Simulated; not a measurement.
# YbPd (Pm-3m): vibrational entropy S against temperature, fitted and tested on a withheld row

System: YbPd (Pm-3m), 1 Yb and 1 Pd in the cell. Cell as run: a = 3.424, b = 3.424, c = 3.424 Å, angles 90.0, 90.0, 90.0°, 2 atoms. From the study “YbPd (Pm-3m): from the cell to its phonons”.

Method: DFT PBEsol, scalar-relativistic, plane waves, PAW. Settings shared by all rows: cutoff 420 eV, 10×10×10 k-mesh, 2×2×2 q-mesh, Methfessel-Paxton occupations, smearing width 0.15 eV. The q mesh stands for a supercell only 6.8 Å across, so branches between the solved wavevectors are rough. The phonon runs are without spin polarisation, although Yb often carries a moment. The 4f shell is treated without a U, so valence and screening may be off. Spin-orbit coupling is left out, which can matter for the heavy elements here. These are harmonic frequencies at zero temperature: anharmonic shifts, linewidths and thermal expansion are left out.

Harmonic thermodynamic functions per atom, from the density of states. Interpolated from a 2×2×2 q mesh, rough between the solved points.

Computed values, one withheld:

| temperature (K) | vibrational entropy S (J/mol-atom/K) |
| --- | --- |
| 0 | 0.00 |
| 50 | 9.66 |
| 100 | 22.77 |
| 200 | 38.81 |
| 300 | 48.67 |
| 400 | 55.76 |
| 500 | 61.29 |
| 600 | 65.81 |
| 700 | ? |
| 800 | 72.97 |
| 900 | 75.90 |
| 1000 | 78.52 |

Choose a law, fit it, and give the withheld vibrational entropy S (temperature = 700 K).

**Law.** At high temperature the harmonic entropy is S = 3R [ln(T/θ₀) + 1] + b/T², with kθ₀ the geometric mean of ħω, so S − 3R ln T is a straight line in 1/T² (3R = 24.943 J/(mol K), T in K). Only rows from 300 K up are used. In symbols, S − 3R ln T = c0 + c1 (10⁴/T²), with vibrational entropy S in J/mol-atom/K.

**Fit.** Least squares on 7 rows: the means are 0.0399084 for 10⁴/T² and -93.7269 for S − 3R ln T; the sums about the means are Sxx = 0.00797109 and Sxy = 0.0140688. So c1 = Sxy/Sxx = 1.765 and c0 = -93.7269 − c1 × 0.0399084 = -93.7974.

| temperature (K) | 10⁴/T² | S − 3R ln T | computed | fit | computed − fit |
| --- | --- | --- | --- | --- | --- |
| 300 | 0.11111 | -93.6017 | 48.67 | 48.670 | 0.000 |
| 400 | 0.0625 | -93.6875 | 55.76 | 55.760 | 0.000 |
| 500 | 0.04 | -93.7235 | 61.29 | 61.287 | 0.003 |
| 600 | 0.027778 | -93.7512 | 65.81 | 65.813 | -0.003 |
| 800 | 0.015625 | -93.7669 | 72.97 | 72.967 | 0.003 |
| 900 | 0.012346 | -93.7749 | 75.90 | 75.899 | 0.001 |
| 1000 | 0.01 | -93.7829 | 78.52 | 78.523 | -0.003 |

The intercept is 3R (1 − ln θ₀), so θ₀ = exp(1 − c0/3R) = 117 K, or 81.2 cm⁻¹.

**Prediction.** At temperature = 700 K, 10⁴/T² = 0.020408, the fit gives S − 3R ln T = -93.7614, so the law predicts 69.645 J/mol-atom/K. The computed value is 69.65 J/mol-atom/K, within one unit of its last digit of the prediction. The row lies between fitted rows, so this is an interpolation.

Run time: 97 s on 8 threads of Arm Neoverse N1, shared host (DFPT phonons, PBEsol, YbPd, 2 atoms, k-mesh 10×10×10, cutoff 420 eV, q-mesh 2×2×2).

[Hosts, paths, dates, database ids (printed as entryN), source tags and the programs' standing remarks are cut or masked in the printed files.]
